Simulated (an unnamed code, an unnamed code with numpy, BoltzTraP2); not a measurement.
# Band extrema and thermoelectric coefficients of Fluorine, part 2 of 3

Wanted: the gap, valleys, effective masses and constant-relaxation-time transport of Fluorine.

unnamed code; DFT PBEsol, scalar-relativistic, plane waves, PAW.

So far, gap on the ground-state mesh (eV): step 2 (a first look on a coarse mesh) 2.27; step 3 (relaxing the atoms, k-mesh 10×10×4, smearing width 0.02 eV) 2.83; step 7 (k-mesh 10×10×4, smearing width 0.01 eV, other band count) 2.83.

## (8) Transport from the interpolated bands

The bands are interpolated by star functions and summed on a fine mesh. With rigid bands and one relaxation time τ, the Seebeck coefficient is free of τ and the conductivities scale with it.

This step: DFT PBEsol, scalar-relativistic, plane waves, PAW (unnamed code with numpy post-processing).

This step gave:

```yaml
hole_density_of_states_mass_at_300_k: 17.7 m_e, all valleys
electron_density_of_states_mass_at_300_k: 2.81 m_e, all valleys; rough where light
gap_used: 2.830 eV
```

Rigid bands, constant relaxation time; rows that the mesh does not resolve are left out. Transport, by row, the first 40 of 48 rows:

| T (K) | doping (cm^-3, + holes) | mu - E_VBM (eV) | S x (uV/K) | S y (uV/K) | S z (uV/K) | sigma/tau x (1/(Ω m s)) | sigma/tau y (1/(Ω m s)) | sigma/tau z (1/(Ω m s)) | kappa_e/tau x (W/(m K s)) | kappa_e/tau y (W/(m K s)) | kappa_e/tau z (W/(m K s)) | S² sigma/tau x (W/(m K² s)) | S² sigma/tau y (W/(m K² s)) | S² sigma/tau z (W/(m K² s)) | R_H, B along z (cm³/C) | Lorenz number (1e-8 V²/K²) | conductivity mass (m_e) | minority/majority carriers | mean S with tau ~ 1/DOS (uV/K) |
| --- | --- | --- | --- | --- | --- | --- | --- | --- | --- | --- | --- | --- | --- | --- | --- | --- | --- | --- | --- |
| 300 | -1.00e21 | 2.943 | -86.1 | -83.8 | -95.9 | 4.89e18 | 5.63e18 | 1.94e19 | 3.10e13 | 3.58e13 | 1.33e14 | 3.63e10 | 3.96e10 | 1.78e11 | -0.00626 | 2.23 | 2.83 | 6.70e-50 | -54.2 |
| 300 | -3.00e20 | 2.874 | -158.8 | -155.8 | -159.3 | 1.58e18 | 1.86e18 | 6.12e18 | 9.36e12 | 1.09e13 | 3.97e13 | 3.98e10 | 4.52e10 | 1.55e11 | -0.0209 | 2.09 | 2.65 | 3.20e-48 | -109 |
| 300 | -1.00e20 | 2.833 | -240.7 | -238.2 | -237 | 5.40e17 | 6.41e17 | 2.14e18 | 3.08e12 | 3.57e12 | 1.30e13 | 3.13e10 | 3.64e10 | 1.20e11 | -0.0626 | 1.98 | 2.55 | 4.80e-47 | -183.2 |
| 300 | -3.00e19 | 2.797 | -339.2 | -337.2 | -334.1 | 1.64e17 | 1.94e17 | 6.55e17 | 9.17e11 | 1.06e12 | 3.88e12 | 1.88e10 | 2.21e10 | 7.31e10 | -0.209 | 1.93 | 2.5 | 6.40e-46 | -278.6 |
| 300 | -1.00e19 | 2.767 | -432.3 | -430.4 | -426.8 | 5.47e16 | 6.50e16 | 2.20e17 | 3.05e11 | 3.53e11 | 1.29e12 | 1.02e10 | 1.20e10 | 4.00e10 | -0.626 | 1.91 | 2.49 | 6.10e-45 | -370.7 |
| 300 | -3.00e18 | 2.736 | -535.5 | -533.6 | -529.9 | 1.64e16 | 1.95e16 | 6.61e16 | 9.14e10 | 1.06e11 | 3.86e11 | 4.71e9 | 5.56e9 | 1.86e10 | -2.09 | 1.91 | 2.49 | 6.90e-44 | -473.6 |
| 300 | -1.00e18 | 2.707 | -630 | -628.1 | -624.4 | 5.48e15 | 6.51e15 | 2.20e16 | 3.05e10 | 3.53e10 | 1.29e11 | 2.17e9 | 2.57e9 | 8.59e9 | -6.26 | 1.9 | 2.48 | 6.20e-43 | -568 |
| 300 | -1.00e17 | 2.647 | -828.4 | -826.5 | -822.7 | 5.48e14 | 6.51e14 | 2.20e15 | 3.05e9 | 3.53e9 | 1.29e10 | 3.76e8 | 4.45e8 | 1.49e9 | -62.6 | 1.9 | 2.48 | 6.20e-41 | -766.3 |
| 300 | 1.00e17 | 0.2543 | 1138 | 1014 | 1058 | 9.63e13 | 4.46e14 | 4.04e14 | 4.79e8 | 1.55e9 | 1.67e9 | 1.25e8 | 4.59e8 | 4.53e8 | 14.8 | 1.3 | 8.93 | 6.20e-41 | 980.7 |
| 300 | 1.00e18 | 0.1948 | 940 | 815.7 | 860.1 | 9.63e14 | 4.46e15 | 4.04e15 | 4.79e9 | 1.55e10 | 1.67e10 | 8.51e8 | 2.97e9 | 2.99e9 | 1.48 | 1.3 | 8.93 | 6.20e-43 | 782.3 |
| 300 | 3.00e18 | 0.1663 | 845.4 | 721.1 | 765.4 | 2.89e15 | 1.34e16 | 1.21e16 | 1.44e10 | 4.66e10 | 5.00e10 | 2.06e9 | 6.96e9 | 7.10e9 | 0.492 | 1.3 | 8.93 | 6.90e-44 | 687.6 |
| 300 | 1.00e19 | 0.1352 | 741.6 | 617.3 | 661.7 | 9.64e15 | 4.46e16 | 4.04e16 | 4.79e10 | 1.55e11 | 1.67e11 | 5.30e9 | 1.70e10 | 1.77e10 | 0.147 | 1.3 | 8.94 | 6.20e-45 | 583.9 |
| 300 | 3.00e19 | 0.1067 | 646.9 | 522.7 | 567 | 2.89e16 | 1.34e17 | 1.21e17 | 1.44e11 | 4.66e11 | 4.99e11 | 1.21e10 | 3.65e10 | 3.89e10 | 0.0488 | 1.3 | 8.94 | 6.90e-46 | 489.4 |
| 300 | 1.00e20 | 0.0753 | 543.1 | 419.3 | 463.5 | 9.68e16 | 4.42e17 | 4.03e17 | 4.78e11 | 1.55e12 | 1.66e12 | 2.85e10 | 7.78e10 | 8.65e10 | 0.0143 | 1.31 | 8.97 | 6.10e-47 | 386.1 |
| 300 | 3.00e20 | 0.046 | 448.1 | 325.5 | 369.3 | 2.93e17 | 1.30e18 | 1.20e18 | 1.43e12 | 4.62e12 | 4.97e12 | 5.88e10 | 1.38e11 | 1.64e11 | 0.00447 | 1.31 | 9.06 | 6.60e-48 | 292.6 |
| 300 | 1.00e21 | 0.012 | 342.9 | 224.6 | 267.3 | 1.01e18 | 4.09e18 | 3.93e18 | 4.79e12 | 1.51e13 | 1.63e13 | 1.19e11 | 2.06e11 | 2.81e11 | 0.00106 | 1.34 | 9.37 | 5.30e-49 | 193.1 |
| 600 | -1.00e21 | 2.919 | -147.9 | -146.6 | -163.5 | 4.42e18 | 5.08e18 | 1.89e19 | 4.81e13 | 5.59e13 | 2.23e14 | 9.67e10 | 1.09e11 | 5.07e11 | -0.0064 | 1.92 | 2.97 | 1.80e-24 | -102.4 |
| 600 | -3.00e20 | 2.831 | -238.6 | -236.3 | -251.1 | 1.42e18 | 1.64e18 | 5.85e18 | 1.47e13 | 1.71e13 | 6.87e13 | 8.07e10 | 9.19e10 | 3.69e11 | -0.0213 | 1.88 | 2.85 | 3.30e-23 | -185.5 |
| 600 | -1.00e20 | 2.766 | -328.8 | -326.4 | -339.7 | 4.82e17 | 5.61e17 | 1.98e18 | 4.91e12 | 5.72e12 | 2.31e13 | 5.22e10 | 5.98e10 | 2.28e11 | -0.0638 | 1.86 | 2.8 | 3.50e-22 | -272.6 |
| 600 | -3.00e19 | 2.701 | -431 | -428.5 | -441.2 | 1.46e17 | 1.70e17 | 5.96e17 | 1.48e12 | 1.72e12 | 6.93e12 | 2.71e10 | 3.12e10 | 1.16e11 | -0.213 | 1.85 | 2.78 | 4.10e-21 | -373.4 |
| 600 | -1.00e19 | 2.643 | -525.1 | -522.7 | -535.2 | 4.87e16 | 5.67e16 | 1.99e17 | 4.92e11 | 5.72e11 | 2.31e12 | 1.34e10 | 1.55e10 | 5.70e10 | -0.638 | 1.85 | 2.78 | 3.80e-20 | -467.3 |
| 600 | -3.00e18 | 2.58 | -628.7 | -626.2 | -638.7 | 1.46e16 | 1.70e16 | 5.98e16 | 1.48e11 | 1.72e11 | 6.94e11 | 5.78e9 | 6.68e9 | 2.44e10 | -2.13 | 1.85 | 2.77 | 4.20e-19 | -570.7 |
| 600 | -1.00e18 | 2.524 | -723.4 | -720.9 | -733.3 | 4.87e15 | 5.68e15 | 1.99e16 | 4.92e10 | 5.72e10 | 2.31e11 | 2.55e9 | 2.95e9 | 1.07e10 | -6.38 | 1.85 | 2.77 | 3.80e-18 | -665.3 |
| 600 | -1.00e17 | 2.405 | -921.8 | -919.3 | -931.7 | 4.87e14 | 5.68e14 | 1.99e15 | 4.92e9 | 5.72e9 | 2.31e10 | 4.14e8 | 4.80e8 | 1.73e9 | -63.8 | 1.85 | 2.77 | 3.80e-16 | -863.7 |
| 600 | 1.00e17 | 0.5688 | 1173 | 1101 | 1116 | 1.09e14 | 2.48e14 | 2.80e14 | 7.84e8 | 1.86e9 | 1.53e9 | 1.50e8 | 3.00e8 | 3.49e8 | 11.8 | 1.09 | 13.3 | 3.80e-16 | - |
| 600 | 1.00e18 | 0.4498 | 974.3 | 902.2 | 917.4 | 1.09e15 | 2.48e15 | 2.80e15 | 7.84e9 | 1.86e10 | 1.53e10 | 1.04e9 | 2.02e9 | 2.36e9 | 1.18 | 1.09 | 13.3 | 3.80e-18 | 876.4 |
| 600 | 3.00e18 | 0.393 | 879.7 | 807.5 | 822.7 | 3.28e15 | 7.44e15 | 8.42e15 | 2.35e10 | 5.59e10 | 4.60e10 | 2.54e9 | 4.85e9 | 5.70e9 | 0.393 | 1.09 | 13.3 | 4.20e-19 | 781.8 |
| 600 | 1.00e19 | 0.3307 | 775.9 | 703.8 | 719 | 1.09e16 | 2.48e16 | 2.80e16 | 7.84e10 | 1.86e11 | 1.53e11 | 6.58e9 | 1.23e10 | 1.45e10 | 0.118 | 1.09 | 13.3 | 3.80e-20 | 678 |
| 600 | 3.00e19 | 0.2738 | 681.2 | 609.2 | 624.3 | 3.28e16 | 7.43e16 | 8.41e16 | 2.35e11 | 5.59e11 | 4.59e11 | 1.52e10 | 2.76e10 | 3.28e10 | 0.0392 | 1.09 | 13.3 | 4.20e-21 | 583.4 |
| 600 | 1.00e20 | 0.2114 | 577.4 | 505.6 | 520.6 | 1.09e17 | 2.47e17 | 2.80e17 | 7.85e11 | 1.86e12 | 1.53e12 | 3.65e10 | 6.31e10 | 7.59e10 | 0.0118 | 1.09 | 13.3 | 3.80e-22 | 479.8 |
| 600 | 3.00e20 | 0.1541 | 482.5 | 411.3 | 425.9 | 3.28e17 | 7.35e17 | 8.36e17 | 2.36e12 | 5.58e12 | 4.58e12 | 7.65e10 | 1.24e11 | 1.52e11 | 0.00391 | 1.1 | 13.4 | 4.20e-23 | 385.7 |
| 600 | 1.00e21 | 0.0899 | 378 | 308.9 | 322.3 | 1.10e18 | 2.38e18 | 2.74e18 | 7.93e12 | 1.85e13 | 1.52e13 | 1.57e11 | 2.27e11 | 2.85e11 | 0.00117 | 1.12 | 13.6 | 3.60e-24 | 283.8 |
| 900 | -1.00e21 | 2.877 | -192.5 | -191.6 | -206.9 | 3.82e18 | 4.39e18 | 1.73e19 | 5.36e13 | 6.16e13 | 2.49e14 | 1.42e11 | 1.61e11 | 7.39e11 | -0.00672 | 1.59 | 3.32 | 8.60e-16 | -139.5 |
| 900 | -3.00e20 | 2.765 | -288.9 | -287.5 | -303.3 | 1.22e18 | 1.41e18 | 5.35e18 | 1.66e13 | 1.92e13 | 7.80e13 | 1.02e11 | 1.16e11 | 4.92e11 | -0.0223 | 1.58 | 3.18 | 1.20e-14 | -233.5 |
| 900 | -1.00e20 | 2.674 | -381.3 | -379.7 | -395.4 | 4.14e17 | 4.78e17 | 1.80e18 | 5.60e12 | 6.47e12 | 2.63e13 | 6.02e10 | 6.89e10 | 2.82e11 | -0.0668 | 1.58 | 3.14 | 1.20e-13 | -324.8 |
| 900 | -3.00e19 | 2.579 | -484.2 | -482.6 | -498.3 | 1.25e17 | 1.44e17 | 5.43e17 | 1.68e12 | 1.95e12 | 7.93e12 | 2.93e10 | 3.36e10 | 1.35e11 | -0.222 | 1.58 | 3.12 | 1.30e-12 | -427.3 |
| 900 | -1.00e19 | 2.493 | -578.6 | -577 | -592.6 | 4.18e16 | 4.82e16 | 1.81e17 | 5.62e11 | 6.49e11 | 2.65e12 | 1.40e10 | 1.61e10 | 6.36e10 | -0.667 | 1.58 | 3.12 | 1.20e-11 | -521.6 |
| 900 | -3.00e18 | 2.399 | -682.3 | -680.7 | -696.3 | 1.25e16 | 1.45e16 | 5.44e16 | 1.69e11 | 1.95e11 | 7.94e11 | 5.83e9 | 6.71e9 | 2.64e10 | -2.22 | 1.58 | 3.12 | 1.40e-10 | -625.2 |
| 900 | -1.00e18 | 2.314 | -776.9 | -775.3 | -790.9 | 4.18e15 | 4.83e15 | 1.81e16 | 5.62e10 | 6.50e10 | 2.65e11 | 2.52e9 | 2.90e9 | 1.13e10 | -6.67 | 1.58 | 3.12 | 1.20e-9 | -719.9 |
| 900 | -1.00e17 | 2.135 | -975.3 | -973.7 | -989.4 | 4.18e14 | 4.83e14 | 1.81e15 | 5.62e9 | 6.50e9 | 2.65e10 | 3.97e8 | 4.58e8 | 1.77e9 | -66.7 | 1.58 | 3.12 | 1.20e-7 | -918.3 |

Mean of the diagonal. Seebeck coefficient against p-type doping:

| p-type doping (cm^-3) | 300 K (μV/K) | 600 K (μV/K) | 900 K (μV/K) |
| --- | --- | --- | --- |
| 1.0e17 | 1070 | 1130 | 1163 |
| 1.0e18 | 872 | 931 | 964 |
| 3.0e18 | 777 | 837 | 870 |
| 1.0e19 | 674 | 733 | 766 |
| 3.0e19 | 579 | 638 | 671 |
| 1.0e20 | 475 | 534 | 567 |
| 3.0e20 | 381 | 440 | 473 |
| 1.0e21 | 278 | 336 | 369 |

The density of states has structure finer than the step of the table below, so its rows give means over 0.2 eV, whole bins alone (the curve runs from -1.5 to 4.32 eV). Peaks (eV: height): -0.56: 11.5, -0.42: 14.5, -0.20: 18.2, 3.46: 8.87, 3.50: 9.64.

Density of states against energy, zero at the valence-band maximum; means over each step:

| energy (eV) | density of states (states/eV/cell) |
| --- | --- |
| -0.8 | 0 |
| -0.6 | 6.12 |
| -0.4 | 13.6 |
| -0.2 | 15.9 |
| 0.0 | 4.37 |
| 0.2 | 0 |
| 0.4 | 0 |
| 0.6 | 0 |
| 0.8 | 0 |
| 1.0 | 0 |
| 1.2 | 0 |
| 1.4 | 0 |
| 1.6 | 0 |
| 1.8 | 0 |
| 2.0 | 0 |
| 2.2 | 0 |
| 2.4 | 0 |
| 2.6 | 0 |
| 2.8 | 0.131 |
| 3.0 | 1.18 |
| 3.2 | 3.19 |
| 3.4 | 6.91 |
| 3.6 | 6.67 |
| 3.8 | 1.93 |
| 4.0 | 0 |

Settings: bands on 14×14×6 points, 1776 star functions (5 a point), sums on 72×72×28; no shift of the gap.

The thermal density-of-states mass of electrons, 2.8 mₑ, agrees with 2.7 mₑ from the curvature and the valley count.

## (9) BoltzTraP2

A public code on the same bands checks the own sums.

This step: DFT PBEsol, scalar-relativistic, plane waves, PAW; rigid bands, constant relaxation time (BoltzTraP2 26.3.1).

Started as:

```sh
> btp2 -vv -n 2 interpolate -m 8 -e -0.12 -E 0.12 boltztrap.boltztrap
> btp2 -vv -n 2 integrate interpolation.bt2 250:800:250
```

The job ended after 3.6 s (2 threads of Arm Neoverse V2, shared host; peak memory 0.44 GiB).

[end of part 2 of 3]

[Launcher and loader lines and one remark on files are left out of these logs.]

[Logs are printed without paths, hosts, clocks, repeated set-up lines and the standing remarks that a program may print on its own settings, such as how far it seeks lower states.]

[Hosts, paths, dates, database ids (printed as entryN), source tags and the programs' standing remarks are cut or masked in the printed files.]
